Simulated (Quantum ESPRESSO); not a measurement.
## Magnetic state of HoAu from several starts

Does HoAu prefer parallel or opposed moments, or none?

Program: Quantum ESPRESSO 7.5. Level of theory: PBE; plane waves with SSSP 1.3 efficiency PBE potentials, no spin-orbit coupling. Results are calculated unless marked as measured.

Most raw output is cut from this account.

### 1. The structure

Symmetry: Pm-3m, No. 221, cubic system. Conventional cell: a = 3.541 Å, b = 3.541 Å, c = 3.541 Å, α = 90.00°, β = 90.00°, γ = 90.00°. Nearest to Ho lie 8 Au at 3.07 Å. Au has 8 Ho at 3.07 Å nearest. Farther neighbours are not listed.

The cell comes from the Crystallography Open Database.

The settings of this session are cheaper than careful work needs (see the inputs), so it shows what such settings give, not the properties of the crystal.

### 2. Run 1, typed as ferro +

The signs are those of the starting moments on the seeded atoms, the atoms that are given a moment.

The input, pw.in:

```
&CONTROL
  calculation = 'scf'
  prefix = 'pwscf'
  outdir = './tmp'
  pseudo_dir = './pseudo'
  disk_io = 'nowf'
  tprnfor = .true.
  tstress = .true.
/
&SYSTEM
  ibrav = 0
  celldm(1) = 8
  nat = 2
  ntyp = 2
  ecutwfc = 60
  ecutrho = 400
  nbnd = 29
  occupations = 'smearing'
  smearing = 'fd'
  degauss = 0.03674932
  nspin = 2
  starting_magnetization(1) = 0.1905
  starting_magnetization(2) = 0
/
&ELECTRONS
  conv_thr = 4d-09
  electron_maxstep = 150
  mixing_beta = 0.1
/
ATOMIC_SPECIES
Ho    164.9303 Ho.paw.z_21.atompaw.wentzcovitch.v1.2.upf
Au    196.9666 Au_ONCV_PBE-1.0.oncvpsp.upf
CELL_PARAMETERS alat
   0.8364400259125    0.0000000000000    0.0000000000000
   0.0000000000000    0.8364400259125    0.0000000000000
   0.0000000000000    0.0000000000000    0.8364400259125
ATOMIC_POSITIONS crystal
Ho      0.5000000000    0.5000000000    0.5000000000
Au      0.0000000000    0.0000000000    0.0000000000
K_POINTS automatic
8 8 8 0 0 0
```

The run is started by

```
$ OMP_NUM_THREADS=1 mpirun -n 4 pw.x -nk 4 -in pw.in > pw.out
```

The job ended after 38 s (4 MPI ranks of Intel Xeon 6975P-C (Granite Rapids), shared host; peak memory 0.76 GiB; 2.5 min of CPU time).

Spin moment in the atom's sphere by atom:

```tsv
atom	spin moment in the atom's sphere (μB)
Ho1	3.53
Au2	0.00
```

Read from the output:

- smearing term TS: 3.370 eV
- pressure: 6.410 GPa
- magnetization: 3.574 μB
- absolute magnetization: 3.579 μB
- final state: ferromagnetic

Spin density in the ac plane at fractional y = 0.000, with atoms of Au within 0.2 Å of it.

Ten even steps from '_' (-3.25 × 1e-3 e/Å³) to '@' (5.12 × 1e-3 e/Å³), each cell a mean:
```
..**%%==----====----==##%%::
@@++------========------==%%
%%==----====++++====------##
==----====++++++++++==----==
----====++********++++==----
--====++****######**++====--
======++**########**++++====
======++**########**++++====
----==++****####****++====--
------==++********++====----
++------==++++++++====----==
@@==------==========------%%
##++==------======----==++**
__##@@++----====----==%%@@..
```
Columns run along a (3.5 Å), rows up along c (3.5 Å). Atoms in or near the plane, at fractional coordinates: Au at (0.00, 0.00).

Valence density in the ac plane at fractional y = 0.000, with atoms of Au within 0.2 Å of it. It is the smooth field of the valence electrons, not physical close to the nuclei.

Values in units of 1e0 e/Å³, 14 rows by 14 columns, each cell a mean:
```
9.0 9.7 5.6 1.7 0.5 0.2 0.2 0.1 0.2 0.4 1.2 4.0 9.0 9.4
9.3 7.2 3.4 1.1 0.4 0.2 0.1 0.1 0.2 0.3 0.8 2.5 6.1 9.0
4.3 3.0 1.4 0.6 0.3 0.2 0.1 0.1 0.2 0.3 0.5 1.1 2.5 4.0
1.2 0.9 0.6 0.3 0.2 0.1 0.1 0.1 0.1 0.2 0.3 0.5 0.8 1.2
0.4 0.4 0.3 0.2 0.2 0.1 0.1 0.1 0.1 0.1 0.2 0.3 0.3 0.4
0.2 0.2 0.2 0.1 0.1 0.1 0.1 0.1 0.1 0.1 0.1 0.2 0.2 0.2
0.1 0.1 0.1 0.1 0.1 0.1 0.1 0.1 0.1 0.1 0.1 0.1 0.1 0.1
0.2 0.2 0.1 0.1 0.1 0.1 0.1 0.1 0.1 0.1 0.1 0.1 0.1 0.2
0.2 0.2 0.2 0.2 0.1 0.1 0.1 0.1 0.1 0.1 0.1 0.2 0.2 0.2
0.6 0.5 0.3 0.2 0.2 0.1 0.1 0.1 0.1 0.2 0.2 0.3 0.4 0.5
1.8 1.3 0.8 0.4 0.2 0.2 0.1 0.1 0.1 0.2 0.3 0.6 1.1 1.7
6.0 4.2 1.9 0.8 0.3 0.2 0.1 0.1 0.2 0.3 0.6 1.4 3.4 5.6
9.9 8.4 4.2 1.3 0.5 0.2 0.2 0.1 0.2 0.4 0.9 3.0 7.2 9.7
8.3 9.9 6.0 1.8 0.6 0.2 0.2 0.1 0.2 0.4 1.2 4.3 9.3 9.0
```
Columns run along a (3.5 Å), rows up along c (3.5 Å). Atoms in or near the plane, at fractional coordinates: Au at (0.00, 0.00).

### 3. Start 2: antiferro q=(0,1/2,1/2) +−

The cell is doubled to 4 atoms to hold this order. The wavevector q is in fractions of the reciprocal vectors of the crystal's primitive cell, as the cells of these inputs are built from it; moments change sign between cells as cos(2π q·R).

The input, pw.in:

```
&CONTROL
  calculation = 'scf'
  prefix = 'pwscf'
  outdir = './tmp'
  pseudo_dir = './pseudo'
  disk_io = 'nowf'
  tprnfor = .true.
  tstress = .true.
/
&SYSTEM
  ibrav = 0
  celldm(1) = 8
  nat = 4
  ntyp = 3
  ecutwfc = 60
  ecutrho = 400
  nbnd = 50
  occupations = 'smearing'
  smearing = 'fd'
  degauss = 0.03674932
  nspin = 2
  starting_magnetization(1) = 0.1905
  starting_magnetization(2) = -0.1905
  starting_magnetization(3) = 0
/
&ELECTRONS
  conv_thr = 8d-09
  electron_maxstep = 150
  mixing_beta = 0.1
/
ATOMIC_SPECIES
Ho1   164.9303 Ho.paw.z_21.atompaw.wentzcovitch.v1.2.upf
Ho2   164.9303 Ho.paw.z_21.atompaw.wentzcovitch.v1.2.upf
Au    196.9666 Au_ONCV_PBE-1.0.oncvpsp.upf
CELL_PARAMETERS alat
   0.8364400259125    0.0000000000000    0.0000000000000
   0.0000000000000    1.6728800518250    0.0000000000000
   0.0000000000000    0.8364400259125    0.8364400259125
ATOMIC_POSITIONS crystal
Ho1     0.5000000000    0.0000000000    0.5000000000
Ho2     0.5000000000    0.5000000000    0.5000000000
Au      0.0000000000    0.0000000000    0.0000000000
Au      0.0000000000    0.5000000000    0.0000000000
K_POINTS automatic
8 4 8 0 0 0
```

The job ended after 4.4 min (4 MPI ranks; peak memory 1.6 GiB).

Spin moment in the atom's sphere by atom:

```tsv
atom	spin moment in the atom's sphere (μB)
Ho1	3.54
Ho2	-3.54
Au3	0.00
Au4	0.00
```

Read from the output:

| Item | Value |
| --- | --- |
| smearing term TS | 6.741 eV |
| pressure | 6.449 GPa |
| magnetization | 0 μB |
| absolute magnetization | 7.164 μB |
| final state | antiferromagnetic |

Spin density in the ac plane at fractional y = 0.000, with atoms of Ho and Au within 0.2 Å of it.

Ten even steps from '_' (0.0 e/Å³) to '@' (5.5 e/Å³), each cell a mean:
```
____________________________
____________________________
____________________________
____________________________
____________________________
____________________________
____________....____________
__________::====--__________
________..==%%%%++::________
________..++@@@@**::________
__________--++**==..________
__________..::::..__________
____________________________
____________________________
____________________________
____________________________
____________________________
____________________________
____________________________
```
Columns run along a (3.5 Å), rows up along c (5.0 Å). Atoms in or near the plane, at fractional coordinates: Ho at (0.50, 0.50), Au at (0.00, 0.00).

Valence density in the ac plane at fractional y = 0.000, with atoms of Ho and Au within 0.2 Å of it. It is the smooth field of the valence electrons, not physical close to the nuclei.

Ten even steps from '0' (0 e/Å³) to '9' (20 e/Å³), each cell a mean:
```
44200000000144
43100000000124
11000000000001
00000000000000
00000000000000
00000000000000
00000011100000
00001355310000
00001589620000
00002599730000
00001466420000
00000123200000
00000000000000
00000000000000
00000000000000
00000000000000
32100000000013
44200000000134
45300000000244
```
Columns run along a (3.5 Å), rows up along c (5.0 Å). Atoms in or near the plane, at fractional coordinates: Ho at (0.50, 0.50), Au at (0.00, 0.00).

### 4. Start 3: antiferro q=(0,0,1/2) +−

This order needs a doubled cell of 4 atoms.

pw.in: that of step 3 with these lines changed.

```diff
@@ -36,10 +36,10 @@
    0.8364400259125    0.0000000000000    0.0000000000000
-   0.0000000000000    1.6728800518250    0.0000000000000
-   0.0000000000000    0.8364400259125    0.8364400259125
+   0.0000000000000    0.8364400259125    0.0000000000000
+   0.0000000000000    0.0000000000000    1.6728800518250
 ATOMIC_POSITIONS crystal
-Ho1     0.5000000000    0.0000000000    0.5000000000
-Ho2     0.5000000000    0.5000000000    0.5000000000
+Ho1     0.5000000000    0.5000000000    0.2500000000
+Ho2     0.5000000000    0.5000000000    0.7500000000
 Au      0.0000000000    0.0000000000    0.0000000000
-Au      0.0000000000    0.5000000000    0.0000000000
+Au      0.0000000000    0.0000000000    0.5000000000
 K_POINTS automatic
-8 4 8 0 0 0
+8 8 4 0 0 0
```

Elapsed: 2.7 min, on 4 MPI ranks; peak memory 1.5 GiB; 11 min of CPU time.

Spin moment in the atom's sphere by atom:

```tsv
atom	spin moment in the atom's sphere (μB)
Ho1	3.53
Ho2	-3.53
Au3	0.00
Au4	0.00
```

This step gave:

```
smearing term TS       : 6.742 eV
pressure               : 6.450 GPa
magnetization          : 0 μB
absolute magnetization : 7.119 μB
final state            : antiferromagnetic
```

### 5. Start 4: antiferro q=(1/2,1/2,1/2) +−

This order needs a doubled cell of 4 atoms.

pw.in: that of step 4 with these lines changed.

```diff
@@ -35,11 +35,11 @@
 CELL_PARAMETERS alat
-   0.8364400259125    0.0000000000000    0.0000000000000
-   0.0000000000000    0.8364400259125    0.0000000000000
-   0.0000000000000    0.0000000000000    1.6728800518250
+   1.6728800518250    0.0000000000000    0.0000000000000
+   0.8364400259125    0.8364400259125    0.0000000000000
+   0.8364400259125    0.0000000000000    0.8364400259125
 ATOMIC_POSITIONS crystal
-Ho1     0.5000000000    0.5000000000    0.2500000000
-Ho2     0.5000000000    0.5000000000    0.7500000000
+Ho1     0.7500000000    0.5000000000    0.5000000000
+Ho2     0.2500000000    0.5000000000    0.5000000000
 Au      0.0000000000    0.0000000000    0.0000000000
-Au      0.0000000000    0.0000000000    0.5000000000
+Au      0.5000000000    0.0000000000    0.0000000000
 K_POINTS automatic
-8 8 4 0 0 0
+4 8 8 0 0 0
```

It took 2.5 min on 4 MPI ranks; peak memory 1.4 GiB.

Read from the output:

| Item | Value |
| --- | --- |
| smearing term TS | 6.742 eV |
| pressure | 6.520 GPa |
| magnetization | 0 μB |
| absolute magnetization | 7.114 μB |
| final state | antiferromagnetic |
| largest moment | 3.529 μB |

### 6. Start 5: no spin polarisation

The input, pw.in:

```
&CONTROL
  calculation = 'scf'
  prefix = 'pwscf'
  outdir = './tmp'
  pseudo_dir = './pseudo'
  disk_io = 'nowf'
  tprnfor = .true.
  tstress = .true.
/
&SYSTEM
  ibrav = 0
  celldm(1) = 8
  nat = 2
  ntyp = 2
  ecutwfc = 60
  ecutrho = 400
  nbnd = 27
  occupations = 'smearing'
  smearing = 'fd'
  degauss = 0.03674932
/
&ELECTRONS
  conv_thr = 4d-09
  electron_maxstep = 150
  mixing_beta = 0.1
/
ATOMIC_SPECIES
Ho    164.9303 Ho.paw.z_21.atompaw.wentzcovitch.v1.2.upf
Au    196.9666 Au_ONCV_PBE-1.0.oncvpsp.upf
CELL_PARAMETERS alat
   0.8364400259125    0.0000000000000    0.0000000000000
   0.0000000000000    0.8364400259125    0.0000000000000
   0.0000000000000    0.0000000000000    0.8364400259125
ATOMIC_POSITIONS crystal
Ho      0.5000000000    0.5000000000    0.5000000000
Au      0.0000000000    0.0000000000    0.0000000000
K_POINTS automatic
8 8 8 0 0 0
```

It took 15 s on 4 MPI ranks; peak memory 0.56 GiB.

Numbers from this step:

```yaml
smearing_term_ts: 4.635 eV
pressure: 6.527 GPa
final_state: non-magnetic (no spin polarisation)
```

### 7. A faulty input

One input was spoiled on purpose, to see how the program answers.

The input, pw.in:

```
&CONTROL
  calculation = 'scf'
  prefix = 'pwscf'
  outdir = './tmp'
  pseudo_dir = './pseudo'
  disk_io = 'nowf'
  tprnfor = .true.
  tstress = .true.
/
&SYSTEM
  ibrav = 0
  nat = 2
  ntyp = 2
  ecutwfc = 60
  ecutrho = 400
  nbnd = 29
  occupations = 'smearing'
  smearing = 'fd'
  degauss = 0.5
  nspin = 2
  starting_magnetization(1) = 0.1905
  starting_magnetization(2) = 0
/
&ELECTRONS
  conv_thr = 4d-09
  electron_maxstep = 60
  mixing_beta = 0.1
/
ATOMIC_SPECIES
Ho    164.9303 Ho.paw.z_21.atompaw.wentzcovitch.v1.2.upf
Au    196.9666 Au_ONCV_PBE-1.0.oncvpsp.upf
CELL_PARAMETERS angstrom
   3.5410000000    0.0000000000    0.0000000000
   0.0000000000    3.5410000000    0.0000000000
   0.0000000000    0.0000000000    3.5410000000
ATOMIC_POSITIONS crystal
Ho      0.5000000000    0.5000000000    0.5000000000
Au      0.0000000000    0.0000000000    0.0000000000
K_POINTS automatic
8 8 8 0 0 0
```

Elapsed: 32 s, on 4 MPI ranks; peak memory 0.76 GiB; 2.1 min of CPU time.

The run converged, but its input is faulty, so its numbers are not to be trusted.

The fault in the input: a smearing width of 0.5 Ry, which is 6.8 eV.

The two runs compared:

```tsv
quantity	this run	same start on sound input	difference
largest moment (μB)	0	3.5334	-3.53
magnetization (μB)	0	3.574	-3.57
absolute magnetization (μB)	0	3.579	-3.58
```

One result that differs is the largest moment, 0 μB against 3.53 μB.

### 8. Energies of the orders

An order is kept where moments of 0.15 μB or more survive with the typed signs; meshes match where a doubled cell samples the same k points as the first cell.

Orders:

```tsv
start	final state	typed order kept	energy over the lowest (meV a seeded atom)	largest site moment (μB)	net moment (μB a cell of the first run)	mesh matched	CPU time (s)
ferro +	ferromagnetic	yes	0	3.533	3.574	yes	148.9
antiferro q=(0,1/2,1/2) +-	antiferromagnetic	yes	0.5963	3.535	0	yes	1048
antiferro q=(0,0,1/2) +-	antiferromagnetic	yes	1.176	3.528	0	yes	650.2
antiferro q=(1/2,1/2,1/2) +-	antiferromagnetic	yes	1.442	3.529	0	yes	588.8
no spin polarisation	non-magnetic	-	814.7	0	0	yes	59.98
```

### 9. Summary of results

```
lowest state found      : ferromagnetic (from ferro +)
largest site moment     : 3.53 μB
next state with moments : antiferromagnetic, 0.596 meV a seeded atom higher
state without moments   : 815 meV a seeded atom higher
```

The two lowest states lie so close that the mesh, the smearing, the functional or spin–orbit coupling could swap them. Forming the moments gains more than four times the spread of the orders, as local moments do. Only these 5 starts were compared; other wavevectors, canted and longer-period orders were not. Open 4f shells have many stationary orbital fillings, so the state need not be the lowest, and spin-only moments miss the orbital part. Without a U the 4f states are treated as itinerant, which they seldom are. Energies are free energies at an electronic temperature of 5800 K, which lowers moments and differences where the moments are itinerant.

[Logs and program files are shortened in this print: banners, set-up blocks, solver, clock and traceback lines can be left out without a mark of their own.]

[Logs are printed without paths, hosts, clocks, repeated set-up lines and the standing remarks that a program may print on its own settings, such as how far it seeks lower states.]

[Hosts, paths, dates, database ids (printed as entryN), source tags and the programs' standing remarks are cut or masked in the printed files.]

[Where a cell is said to come from a database of computed structures, the database is the Materials Project.]
